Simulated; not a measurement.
**Optical response of NaCdCl3 (model structure)**

Aim: the dielectric function of NaCdCl3 (model structure), and the optical constants that follow from it. The structure is a model built here, which may or may not match a known phase. It was built so: All F replaced by Cl and Mg replaced by Cd in the Pm-3m structure of NaMgF3.

Program: an electronic-structure code. Level of theory: DFT, PBE, plane-wave PAW, default files, scalar-relativistic, independent-particle optical response without local fields. Results are calculated unless marked as measured.

**1. The starting structure**

It takes space group Pm-3m (No. 221, cubic). Conventional cell: a = 4.977 Å, b = 4.977 Å, c = 4.977 Å, α = 90.00°, β = 90.00°, γ = 90.00°. Nearest to Cd lie 6 Cl at 2.49 Å. Nearest to Cl lie 2 Cd at 2.49 Å and 4 Na at 3.52 Å. Na has 12 Cl at 3.52 Å nearest. All F replaced by Cl and Mg replaced by Cd in the Pm-3m structure of NaMgF3. Farther neighbours and most contacts between anions are not listed.

**2. Relaxation**

The structure was built or cut out here, so it is relaxed before any spectrum is computed.

This step: DFT, PBE, plane-wave PAW, default files, scalar-relativistic, relaxation.

Contents of input.yaml:

```yaml
crystal:
  lattice:
    - [4.97739591, 0.0, 0.0]
    - [0.0, 4.97739591, 0.0]
    - [0.0, 0.0, 4.97739591]
  atoms:
    - { symbol: Cd, position: [0.5, 0.5, 0.5] }
    - { symbol: Cl, position: [0.0, 0.5, 0.5] }
    - { symbol: Cl, position: [0.5, 0.0, 0.5] }
    - { symbol: Cl, position: [0.5, 0.5, 0.0] }
    - { symbol: Na, position: [0.0, 0.0, 0.0] }
kpoints:
  mp_grid: { grid: [5, 5, 5] }
scf:
  occupations: { method: fermi_dirac, width: 0.05 }
hamiltonian:
  xc: pbe
  pseudopotentials: { kind: paw }
output:
  forces: true
  stress: true
relax:
  f_tol: 0.02
  max_steps: 50
  cell: {}
```

Run with:

```sh
dft run input.yaml --threads 4 --pin off --max-ram 8192MiB --backend cpu --events-out ev --progress --plain --runs-dir out
```

Numbers of over 12 decimals in the logs are rounded to 6 here.

The log of the run:

```text
Engine: dft, x86_64-unknown-linux-gnu
Pseudopotentials: kind: paw
Pseudopotential: Cd, paw, valence charge 20, recommended cutoff 420 eV (normal), Cd.paw
Pseudopotential: Cl, paw, valence charge 7, recommended cutoff 420 eV (normal), Cl.paw
Pseudopotential: Na, paw, valence charge 9, recommended cutoff 420 eV (normal), Na.paw
Functional definition: PBE
  parameter kappa = 0.804
  parameter beta = 0.066725
  exchange = pbe_x(kappa = kappa, mu = beta*pi^2/3)
  correlation = pbe_c(beta = beta)
Crystal: 5 atoms, lattice volume = 123.312 Å³
Basis set: ecut = 420 eV, 2469 PW (Γ), exchange–correlation on 72×72×72 points (8 copies of the dense FFT grid, shifted against one another)
Bands: 30, of which v1, the nominal top of the filled ones, is band 25 counted from 1 (24 counted from 0)
Symmetry: 48 space group operations
Space group: Pm-3m (ITA 221), of the structure as read, at distance tolerance 5.0e-5 Å
k-points: 10 of 125
Non-local potential: Cd, projectors of the file, l = 0: 3, l = 1: 2, l = 2: 2, l = 3: 1
Non-local potential: Cl, projectors of the file, l = 0: 2, l = 1: 2, l = 2: 2
Non-local potential: Na, projectors of the file, l = 0: 3, l = 1: 2, l = 2: 1
PAW form: soft (Blöchl's): semilocal exchange-correlation on the pseudo side does not see the compensation charge
PAW one-centre angular grid: Cd, 590 points (default); XC on 64 Gauss nodes
PAW one-centre angular grid: Cl, 110 points (default); XC on 64 Gauss nodes
PAW one-centre angular grid: Na, 110 points (default); XC on 64 Gauss nodes
Initial density: superposition of atomic densities (neutral atoms: chi_scale 0, normalization atom), corrected by the library's trained network
Initial wavefunctions: pseudopotential atomic-orbital guess
Functional: x = pbe(κ = 0.804, μ = 0.219515), c = pbe(β = 0.066725)
SCF iter   1: F=—  HF=-12985.195949 eV  |F-HF|=—  |Δ(HF+E_count)|=         —  Δρ=4.01e-4  dr2=2.89e-4  ethr=1.77e-3  ⟨swp⟩=6.4  Hψ=1291  notcnv=0
preconditioner: auto → Resta (q_TF=auto, 2.347 Å⁻¹)  ε∞=3.0  [insulator: Δε(μ)=2.321 eV  Ē_g=14.826 eV  σ=0.050 eV  W_gap=1.00  n_scr=26 (ndim 8)  ℏωp=21.1 eV  f_vac=0.178  D(μ)=0.00/eV (n_scr^D=0)  ε∞_Penn≈3.0]
SCF iter   2: F=—  HF=-12985.197386 eV  |F-HF|=—  |Δ(HF+E_count)|=   1.44e-3  Δρ=2.06e-4  dr2=8.09e-5  ethr=5.79e-7  ⟨swp⟩=3.0  Hψ=688  notcnv=0
SCF iter   3: F=—  HF=-12985.197485 eV  |F-HF|=—  |Δ(HF+E_count)|=   9.89e-5  Δρ=9.25e-5  dr2=1.78e-5  ethr=1.62e-7  ⟨swp⟩=2.0  Hψ=427  notcnv=0  defer=1
SCF iter   4: F=—  HF=-12985.197488 eV  |F-HF|=—  |Δ(HF+E_count)|=   2.63e-6  Δρ=3.85e-5  dr2=3.25e-6  ethr=3.55e-8  ⟨swp⟩=2.1  Hψ=396  notcnv=0  defer=2
SCF iter   5: F=—  HF=-12985.197487 eV  |F-HF|=—  |Δ(HF+E_count)|=   2.95e-7  Δρ=2.33e-5  dr2=6.14e-7  ethr=6.51e-9  ⟨swp⟩=2.3  Hψ=431  notcnv=0  defer=2
SCF iter   6: F=-12985.197487 eV  HF=-12985.197487 eV  |F-HF|=6.84e-10  |Δ(HF+E_count)|=   1.08e-7  Δρ=5.38e-6  dr2=4.03e-8  ethr=2.00e-10  ⟨swp⟩=3.3  Hψ=1150  notcnv=0
SCF 1 converged in 6 iterations: F = -12985.197487 eV  dr2 = 4.03e-8
  greatest PAW one-centre occupation: 1.000 electrons in one spin orbital (limit 2), on the Cd atom at site 0 (counted from 0), in its partial waves of l = 0
relax step   1: F+E_penalty+E_count = -12985.19748730 eV  Δ(F+E_penalty+E_count) = +0.000e0 eV  max|allowed force component| = 5.539e-29 eV/Å  Δτ_max = 0.0000 Å  P = +6.153 GPa  Ω = 123.312 Å³  (6 SCF iters, dr2 threshold 1.00e-7 eV, accepted)
Crystal: 5 atoms, lattice volume = 136.780 Å³
Basis set: ecut = 420 eV, 2721 PW (Γ), exchange–correlation on 72×72×72 points (8 copies of the dense FFT grid, shifted against one another)
Initial density: handed on by an earlier stage of this run
Initial wavefunctions: those handed on with the density
iter 1 solved again at ethr=9.15e-5 eV; its pass at ethr=3.10e-3 eV (dr2=4.57e-2 eV) is discarded
SCF iter   1: F=—  HF=-12985.508802 eV  |F-HF|=—  |Δ(HF+E_count)|=         —  Δρ=4.17e-3  dr2=4.13e-2  ethr=9.15e-5  ⟨swp⟩=1.0  Hψ=1509  notcnv=0
preconditioner: auto → Resta (q_TF=auto, 2.307 Å⁻¹)  ε∞=3.0  [insulator: Δε(μ)=2.173 eV  Ē_g=14.362 eV  σ=0.050 eV  W_gap=1.00  n_scr=26 (ndim 8)  ℏωp=20.1 eV  f_vac=0.214  D(μ)=0.00/eV (n_scr^D=0)  ε∞_Penn≈3.0]
SCF iter   2: F=—  HF=-12985.493649 eV  |F-HF|=—  |Δ(HF+E_count)|=   1.52e-2  Δρ=2.15e-3  dr2=7.85e-3  ethr=8.25e-5  ⟨swp⟩=2.0  Hψ=490  notcnv=0
SCF iter   3: F=—  HF=-12985.490536 eV  |F-HF|=—  |Δ(HF+E_count)|=   3.11e-3  Δρ=7.68e-4  dr2=1.48e-3  ethr=1.57e-5  ⟨swp⟩=1.0  Hψ=380  notcnv=0
SCF iter   4: F=—  HF=-12985.490017 eV  |F-HF|=—  |Δ(HF+E_count)|=   5.19e-4  Δρ=1.92e-4  dr2=7.56e-5  ethr=2.97e-6  ⟨swp⟩=2.4  Hψ=475  notcnv=0  defer=2
SCF iter   5: F=—  HF=-12985.490169 eV  |F-HF|=—  |Δ(HF+E_count)|=   1.52e-4  Δρ=8.35e-5  dr2=6.64e-6  ethr=1.51e-7  ⟨swp⟩=2.0  Hψ=462  notcnv=0
SCF iter   6: F=-12985.490171 eV  HF=-12985.490171 eV  |F-HF|=1.24e-7  |Δ(HF+E_count)|=   2.02e-6  Δρ=1.74e-5  dr2=3.00e-7  ethr=1.00e-9  ⟨swp⟩=3.2  Hψ=1170  notcnv=0
SCF 2 converged in 6 iterations: F = -12985.490171 eV  dr2 = 3.00e-7
relax step   2: F+E_penalty+E_count = -12985.49017121 eV  Δ(F+E_penalty+E_count) = -2.927e-1 eV  max|allowed force component| = 1.358e-28 eV/Å  Δτ_max = 0.0000 Å  P = +1.294 GPa  Ω = 136.780 Å³  energy of the carried Pulay correction = -1.578e-3 eV  (6 SCF iters, dr2 threshold 5.00e-7 eV, accepted)
Crystal: 5 atoms, lattice volume = 140.876 Å³
Basis set: ecut = 420 eV, 2777 PW (Γ), exchange–correlation on 72×72×72 points (8 copies of the dense FFT grid, shifted against one another)
iter 1 solved again at ethr=7.98e-6 eV; its pass at ethr=3.10e-3 eV (dr2=3.99e-3 eV) is discarded
SCF iter   1: F=—  HF=-12985.510878 eV  |F-HF|=—  |Δ(HF+E_count)|=         —  Δρ=1.21e-3  dr2=3.61e-3  ethr=7.98e-6  ⟨swp⟩=1.1  Hψ=1462  notcnv=0
preconditioner: auto → Resta (q_TF=auto, 2.296 Å⁻¹)  ε∞=3.5  [insulator: Δε(μ)=2.059 eV  Ē_g=11.622 eV  σ=0.050 eV  W_gap=1.00  n_scr=26 (ndim 8)  ℏωp=18.2 eV  f_vac=0.220  D(μ)=0.00/eV (n_scr^D=0)  ε∞_Penn≈3.5]
SCF iter   2: F=—  HF=-12985.509576 eV  |F-HF|=—  |Δ(HF+E_count)|=   1.30e-3  Δρ=5.99e-4  dr2=6.90e-4  ethr=7.21e-6  ⟨swp⟩=2.6  Hψ=495  notcnv=0
SCF iter   3: F=—  HF=-12985.509305 eV  |F-HF|=—  |Δ(HF+E_count)|=   2.71e-4  Δρ=2.26e-4  dr2=1.28e-4  ethr=1.38e-6  ⟨swp⟩=2.0  Hψ=486  notcnv=0
SCF iter   4: F=—  HF=-12985.509401 eV  |F-HF|=—  |Δ(HF+E_count)|=   9.58e-5  Δρ=5.28e-5  dr2=6.47e-6  ethr=2.56e-7  ⟨swp⟩=2.7  Hψ=512  notcnv=0
SCF iter   5: F=—  HF=-12985.509402 eV  |F-HF|=—  |Δ(HF+E_count)|=   1.06e-6  Δρ=2.43e-5  dr2=7.26e-7  ethr=1.29e-8  ⟨swp⟩=2.0  Hψ=465  notcnv=0
SCF iter   6: F=-12985.509403 eV  HF=-12985.509403 eV  |F-HF|=3.06e-8  |Δ(HF+E_count)|=   2.42e-7  Δρ=3.95e-6  dr2=1.61e-8  ethr=1.00e-9  ⟨swp⟩=4.0  Hψ=933  notcnv=0
SCF 3 converged in 6 iterations: F = -12985.509403 eV  dr2 = 1.61e-8
relax step   3: F+E_penalty+E_count = -12985.50940268 eV  Δ(F+E_penalty+E_count) = -1.923e-2 eV  max|allowed force component| = 3.280e-28 eV/Å  Δτ_max = 0.0000 Å  P = +0.272 GPa  Ω = 140.876 Å³  energy of the carried Pulay correction = -2.026e-3 eV  (6 SCF iters, dr2 threshold 5.00e-7 eV, accepted)
[...]
relax step   4: F+E_penalty+E_count = -12985.51030058 eV  Δ(F+E_penalty+E_count) = -8.979e-4 eV  max|allowed force component| = 6.771e-30 eV/Å  Δτ_max = 0.0000 Å  P = +0.018 GPa  Ω = 142.009 Å³  energy of the carried Pulay correction = -2.148e-3 eV  (5 SCF iters, dr2 threshold 1.85e-7 eV, accepted)
Initial wavefunctions: pseudopotential atomic-orbital guess (no wavefunctions were taken with the density)
iter 1 solved again at ethr=3.66e-7 eV; its pass at ethr=3.10e-3 eV (dr2=1.83e-4 eV) is discarded
SCF iter   1: F=—  HF=-12985.505800 eV  |F-HF|=—  |Δ(HF+E_count)|=         —  Δρ=3.42e-4  dr2=1.02e-5  ethr=3.66e-7  ⟨swp⟩=3.2  Hψ=2033  notcnv=0
preconditioner: auto → Resta (q_TF=auto, 2.293 Å⁻¹)  ε∞=3.5  [insulator: Δε(μ)=2.013 eV  Ē_g=11.600 eV  σ=0.050 eV  W_gap=1.00  n_scr=26 (ndim 8)  ℏωp=18.2 eV  f_vac=0.220  D(μ)=0.00/eV (n_scr^D=0)  ε∞_Penn≈3.5]
SCF iter   2: F=—  HF=-12985.510336 eV  |F-HF|=—  |Δ(HF+E_count)|=   4.54e-3  Δρ=1.69e-4  dr2=2.44e-6  ethr=2.04e-8  ⟨swp⟩=2.0  Hψ=551  notcnv=0
SCF iter   3: F=—  HF=-12985.511966 eV  |F-HF|=—  |Δ(HF+E_count)|=   1.63e-3  Δρ=3.91e-5  dr2=1.47e-7  ethr=4.89e-9  ⟨swp⟩=2.0  Hψ=510  notcnv=0
SCF iter   4: F=—  HF=-12985.512053 eV  |F-HF|=—  |Δ(HF+E_count)|=   8.65e-5  Δρ=2.29e-6  dr2=6.64e-9  ethr=2.95e-10  ⟨swp⟩=2.0  Hψ=540  notcnv=0
SCF iter   5: F=—  HF=-12985.512053 eV  |F-HF|=—  |Δ(HF+E_count)|=   1.62e-8  Δρ=7.94e-7  dr2=1.38e-9  ethr=1.33e-11  ⟨swp⟩=2.0  Hψ=500  notcnv=0
SCF iter   6: F=—  HF=-12985.512053 eV  |F-HF|=—  |Δ(HF+E_count)|=   3.85e-9  Δρ=2.66e-7  dr2=2.12e-10  ethr=2.77e-12  ⟨swp⟩=2.0  Hψ=497  notcnv=0
SCF iter   7: F=-12985.512053 eV  HF=-12985.512053 eV  |F-HF|=2.73e-11  |Δ(HF+E_count)|=  1.46e-10  Δρ=9.95e-8  dr2=1.91e-11  ethr=1.00e-12  ⟨swp⟩=4.0  Hψ=973  notcnv=0
SCF 5 converged in 7 iterations: F = -12985.512053 eV  dr2 = 1.91e-11
relax step   5: F+E_penalty+E_count = -12985.51205271 eV  Δ(F+E_penalty+E_count) = -1.752e-3 eV  max|allowed force component| = 3.361e-29 eV/Å  Δτ_max = 0.0000 Å  P = +0.016 GPa  Ω = 142.009 Å³  stress off target by 1.64e-2 GPa  SCF on the basis re-selected at this cell (its energy is not comparable with the rows above)  (7 SCF iters)
basis re-selected at this cell: Δ(F+E_penalty+E_count) = -1.752e-3 eV, ΔP = -0.001 GPa vs the last step (what re-selecting the basis moved, of the pressure what is left beyond the Pulay correction that the steps carried, after the strain that the cell walked since its last selection, with what the two solves' SCF thresholds leave and, on support functions, any second-order correction that the steps lacked; it is no m [...]
SCF converged after 7 iterations
Free energy (F): -12985.512053 eV
Harris-Foulkes:  -12985.512053 eV  (|F-HF|=2.73e-11)
Internal energy: -12985.512053 eV  (E = F + TS)
E sigma→0 (E₀):  -12985.512053 eV
Fermi energy:    2.962596 eV
--- Per-component energies (eV) ---
  E_band       = -880.687318
  E_kinetic    = 1108.059157
  E_local      = -6901.889349  (includes V_loc(G=0)·N_el)
  E_nonlocal   = 235.681737
  E_hartree    = 2943.974080
  E_xc         = -536.268529
  E_vxc        = -636.656825  (∫ρ·V_xc dr)
  E_paw        = -6326.310386  (= ΣΔE_a)
  E_vpaw       = -573.830566  (= ΣTr[D̂ρ^β])
  E_aug_tail   = 0.000259  (compensation charges beyond the density's cutoff)
  E_ewald      = -3508.759021
  E_smearing   = -0.000000  (= −TS)
  E_closure    = -0.000000  (closes the sum)
  Σ components = -12985.512053   (vs F -12985.512053, Δ=0.00e0)
--- Forces (eV/Å), atoms counted from 1 ---
  atom   1  Cd     0.00000000     0.00000000    -0.00000000
  atom   2  Cl    -0.00000000     0.00000000    -0.00000000
  atom   3  Cl     0.00000000     0.00000000    -0.00000000
  atom   4  Cl     0.00000000     0.00000000     0.00000000
  atom   5  Na    -0.00000000    -0.00000000    -0.00000000
  max |Σ_I F_I| component: 4.43e-29 eV/Å
--- Stress (GPa, compression-positive) ---
        0.016446       0.000000       0.000000
        0.000000       0.016446      -0.000000
        0.000000      -0.000000       0.016446
  P = ⅓ Tr σ = 0.0164 GPa (0.164 kbar)
--- Relaxed structure (4 steps of the walk, 4 accepted, 1 SCFs on fresh bases) ---
  F+E_penalty+E_count = -12985.51205271 eV   max|allowed force component| = 3.361e-29 eV/Å   (the final SCF, on the basis selected at the relaxed cell)
  cell:  # Å, volume = 142.0094 Å³
    - [5.217218, 0, 0]
    - [0, 5.217218, 0]
    - [0, 0, 5.217218]
  atoms:
    - { symbol: Cd, position: [0.5, 0.5, 0.5] }
    - { symbol: Cl, position: [0, 0.5, 0.5] }
    - { symbol: Cl, position: [0.5, 0, 0.5] }
    - { symbol: Cl, position: [0.5, 0.5, 0] }
    - { symbol: Na, position: [0, 0, 0] }
```

Run time: 1.5 s. Hardware: 4 threads of AMD EPYC 9R45, shared host; peak memory 0.51 GiB.

Step by step:

```csv
step,energy less that of the first step (eV),largest force component (eV/Å),pressure (GPa),volume (Å³)
1,0.0000,0.0000,6.15,123.31
2,-0.2927,0.0000,1.29,136.78
3,-0.3119,0.0000,0.27,140.88
4,-0.3128,0.0000,0.02,142.01
5*,-0.3146,0.0000,0.02,142.01
```

Relaxation steps marked * repeat the geometry before them on a plane-wave basis chosen anew for their cell, so energy and pressure can jump there.

Forces are held to the 48 operations that the run works with; a distortion that breaks them can't arise in this run.

```csv
"conventional cell, symmetrised",before,after,change
a (Å),4.977,5.217,+4.8 %
b (Å),4.977,5.217,+4.8 %
c (Å),4.977,5.217,+4.8 %
volume (Å³/atom),24.66,28.40,+15.2 %
```

Final coordinates:

```xyz
5
Lattice="5.2172 0.0000 0.0000 0.0000 5.2172 0.0000 0.0000 0.0000 5.2172" Properties=species:S:1:pos:R:3 pbc="T T T"
Cd    2.6086    2.6086    2.6086
Cl    0.0000    2.6086    2.6086
Cl    2.6086    0.0000    2.6086
Cl    2.6086    2.6086    0.0000
Na    0.0000    0.0000    0.0000
```

The relaxation ends with a pressure of 0.02 GPa.

**3. Ground state and bands**

First the ground state: is it a metal or has it a gap?

This step: DFT, PBE, plane-wave PAW, default files, scalar-relativistic, ground state.

Contents of input.yaml:

```yaml
crystal:
  lattice:
    - [5.2172184728, 0.0, 0.0]
    - [0.0, 5.2172184728, 0.0]
    - [0.0, 0.0, 5.2172184728]
  atoms:
    - { symbol: Cd, position: [0.5, 0.5, 0.5] }
    - { symbol: Cl, position: [0.0, 0.5, 0.5] }
    - { symbol: Cl, position: [0.5, 0.0, 0.5] }
    - { symbol: Cl, position: [0.5, 0.5, 0.0] }
    - { symbol: Na, position: [0.0, 0.0, 0.0] }
kpoints:
  mp_grid: { grid: [5, 5, 5] }
  band_path:
    path:
      - [[0.0, 0.0, 0.0], [0.0, 0.5, 0.0], [0.5, 0.5, 0.0], [0.0, 0.0, 0.0], [0.5, 0.5, 0.5], [0.0, 0.5, 0.0]]
      - [[0.5, 0.5, 0.0], [0.5, 0.5, 0.5]]
    npoints: 10
scf:
  occupations: { method: fermi_dirac, width: 0.05 }
  n_extra_bands: 9
hamiltonian:
  xc: pbe
  pseudopotentials: { kind: paw }
output:
  forces: true
  stress: true
  populations: true
  write_bands: true
  write_density: true
  write_potential: true
  elf: true
  volumetric_format: npy
```

The log of the run:

```text
[...]
Crystal: 5 atoms, lattice volume = 142.009 Å³
Basis set: ecut = 420 eV, 2801 PW (Γ), exchange–correlation on 72×72×72 points (8 copies of the dense FFT grid, shifted against one another)
Bands: 34, of which v1, the nominal top of the filled ones, is band 25 counted from 1 (24 counted from 0)
Symmetry: 48 space group operations
[...]
k-points: 10 of 125
[...]
SCF iter   1: F=—  HF=-12985.510490 eV  |F-HF|=—  |Δ(HF+E_count)|=         —  Δρ=4.74e-4  dr2=6.55e-4  ethr=1.77e-3  ⟨swp⟩=6.5  Hψ=1522  notcnv=0  defer=3
[...]
SCF iter   6: F=-12985.512053 eV  HF=-12985.512053 eV  |F-HF|=4.87e-8  |Δ(HF+E_count)|=   9.94e-8  Δρ=4.17e-6  dr2=2.48e-8  ethr=2.00e-10  ⟨swp⟩=12.0  Hψ=2475  notcnv=0
SCF 1 converged in 6 iterations: F = -12985.512053 eV  dr2 = 2.48e-8
[...]
NSCF: frozen V_eff on 62 k-points
SCF converged after 6 iterations
Free energy (F): -12985.512053 eV
[...]
Internal energy: -12985.512053 eV  (E = F + TS)
E sigma→0 (E₀):  -12985.512053 eV
Fermi energy:    2.962567 eV
[...]
--- Stress (GPa, compression-positive) ---
        0.016416       0.000000       0.000000
        0.000000       0.016416       0.000000
        0.000000       0.000000       0.016416
  P = ⅓ Tr σ = 0.0164 GPa (0.164 kbar)
--- Band table (eV; the first three rows and the last of 10) ---
  k-point 0: bands = [... 21 lower, 1.2005, 1.3158, 1.3158, 1.3158, 3.8716, 5.9124, 10.0409, 10.0409, ... 5 higher]
  k-point 1: bands = [... 21 lower, 1.1638, 1.1638, 1.2905, 1.2905, 4.6421, 6.2812, 9.6674, 10.4552, ... 5 higher]
  k-point 2: bands = [... 21 lower, 1.0647, 1.0705, 1.2790, 1.2790, 6.1310, 7.1594, 8.6931, 10.6701, ... 5 higher]
  k-point 9: bands = [... 21 lower, 1.6080, 1.7315, 1.8445, 1.8445, 6.9917, 7.9489, 8.8979, 8.8979, ... 5 higher]
--- Löwdin populations: 5 sites ---
  site symbol       q [e]
     0     Cd     18.6083
     1     Cl      7.6561
     2     Cl      7.6561
     3     Cl      7.6561
     4     Na      8.2238
  spilling = 0.003991 (of n_electrons = 50.000000)
```

It took 0.99 s on 4 threads; peak memory 0.55 GiB; 3.4 s of CPU time.

The column dr2 measures how far the density is from self-consistency, as an energy; F and HF (Harris–Foulkes) agree once it is small.

Numbers from this step:

| Property | Result |
| --- | --- |
| free energy | -12985.5121 eV |
| Fermi energy | 2.963 eV |
| gap by band count | 2.013 eV |
| electrons | 50 |
| symmetry operations | 48 |
| pressure | 0.01642 GPa |
| gap on the k-mesh | 2.013 eV |
| volume | 142.0 Å³ |
| gap on the path | 1.842 eV |
| least direct gap on the path | 2.556 eV |

There is a gap, 1.84 eV on the path, so no carriers' term is needed. The cell is left with a pressure of 0.0 GPa after its relaxation.

Electronic bands along the path, in eV, zero at the Fermi level; v1 is the highest filled band, c1 the lowest empty one:

```csv
point,v4,v3,v2,v1,c1,c2,c3,c4
Γ,-1.76,-1.65,-1.65,-1.65,0.91,2.95,7.08,7.08
halfway,-1.82,-1.82,-1.68,-1.68,2.04,3.51,6.49,7.71
X,-1.92,-1.91,-1.68,-1.68,3.52,4.49,5.42,7.57
halfway,-1.91,-1.78,-1.45,-1.43,4.04,4.65,5.93,6.67
M,-1.90,-1.90,-1.18,-0.94,4.84,5.29,6.12,6.12
halfway,-1.83,-1.76,-1.68,-1.41,2.76,3.96,6.79,6.82
Γ,-1.76,-1.65,-1.65,-1.65,0.91,2.95,7.08,7.08
halfway,-2.12,-1.48,-1.39,-1.39,3.27,4.23,6.28,7.13
R,-1.17,-1.17,-0.93,-0.93,3.83,5.49,5.49,5.49
halfway,-1.53,-1.47,-1.41,-1.37,4.36,4.46,6.14,6.35
X,-1.92,-1.91,-1.68,-1.68,3.52,4.49,5.42,7.57
jump to M,-1.90,-1.90,-1.18,-0.94,4.84,5.29,6.12,6.12
halfway,-1.45,-1.45,-1.17,-0.94,4.24,5.40,5.83,5.83
R,-1.17,-1.17,-0.93,-0.93,3.83,5.49,5.49,5.49
```

ELF in the ac plane at fractional y = 0.500, with atoms of Cd and Cl within 0.2 Å of it. It is the smooth field of the valence electrons, not physical close to the nuclei.

Ten even steps from '_' (0.00) to '@' (0.87), each cell a mean:
```
____..**@@@@##**@@@@%%--____
______--##@@@@@@@@%%++..____
==::____--++####**==..__..--
%%##--____....::....__..++%%
@@@@##::..::----::....==%%@@
%%@@%%--..==****++::..**@@@@
==%%@@==::++%%@@**--::##@@**
**@@@@==..==##%%**--..##@@##
@@@@%%--..--==++==::..++@@@@
@@%%++..__....::....__--##@@
##++..__..--====--::____--**
::____..++%%@@@@%%##--____..
______++%%@@@@%%@@@@##::____
____::##@@@@**==%%@@%%==____
```
Atoms in or near the plane, at fractional coordinates: Cd at (0.50, 0.50), Cl at (0.00, 0.50), Cl at (0.50, 0.00).

Electrostatic potential energy in the ac plane at fractional y = 0.500, with atoms of Cd and Cl within 0.2 Å of it. With pseudopotentials it is smooth inside the atoms' cores, unlike the true potential.

Values in eV, 14 rows by 14 columns, each cell a mean:
```
  8   8   9   8   3 -20 -43 -46 -35  -6   7   8   8   8
  8   9   9   8   6  -3 -20 -25 -12   3   7   8   9   8
  8   8   8   8   7   5   1   0   3   6   8   8   8   8
  6   7   8   7   6   4   1   0   2   5   7   8   7   7
 -9  -2   5   6   3  -4 -12 -14  -9   0   5   6   3  -6
-39 -26  -3   4  -2 -15 -22 -23 -20  -9   2   3 -12 -35
-48 -40 -10   2  -6 -19 -27 -30 -23 -14   0   0 -25 -46
-46 -35  -7   3  -4 -18 -25 -27 -22 -12   1   1 -20 -43
-25 -12   2   5   1 -10 -18 -19 -15  -4   4   5  -3 -20
  2   5   7   7   5   1  -4  -6  -2   3   6   7   6   3
  8   8   8   8   7   5   3   2   4   6   7   8   8   8
  9   9   9   8   7   2  -7 -10  -3   5   8   8   9   9
  8   8   9   8   5 -12 -35 -40 -26  -2   7   8   9   8
  8   8   9   8   2 -25 -46 -48 -39  -9   6   8   8   8
```
Atoms in or near the plane, at fractional coordinates: Cd at (0.50, 0.50), Cl at (0.00, 0.50), Cl at (0.50, 0.00).

(Continued in part 2 of 2.)

[Logs are printed without paths, hosts, clocks, repeated set-up lines and the standing remarks that a program may print on its own settings, such as how far it seeks lower states.]

[Hosts, paths, dates, database ids (printed as entryN), source tags and the programs' standing remarks are cut or masked in the printed files.]
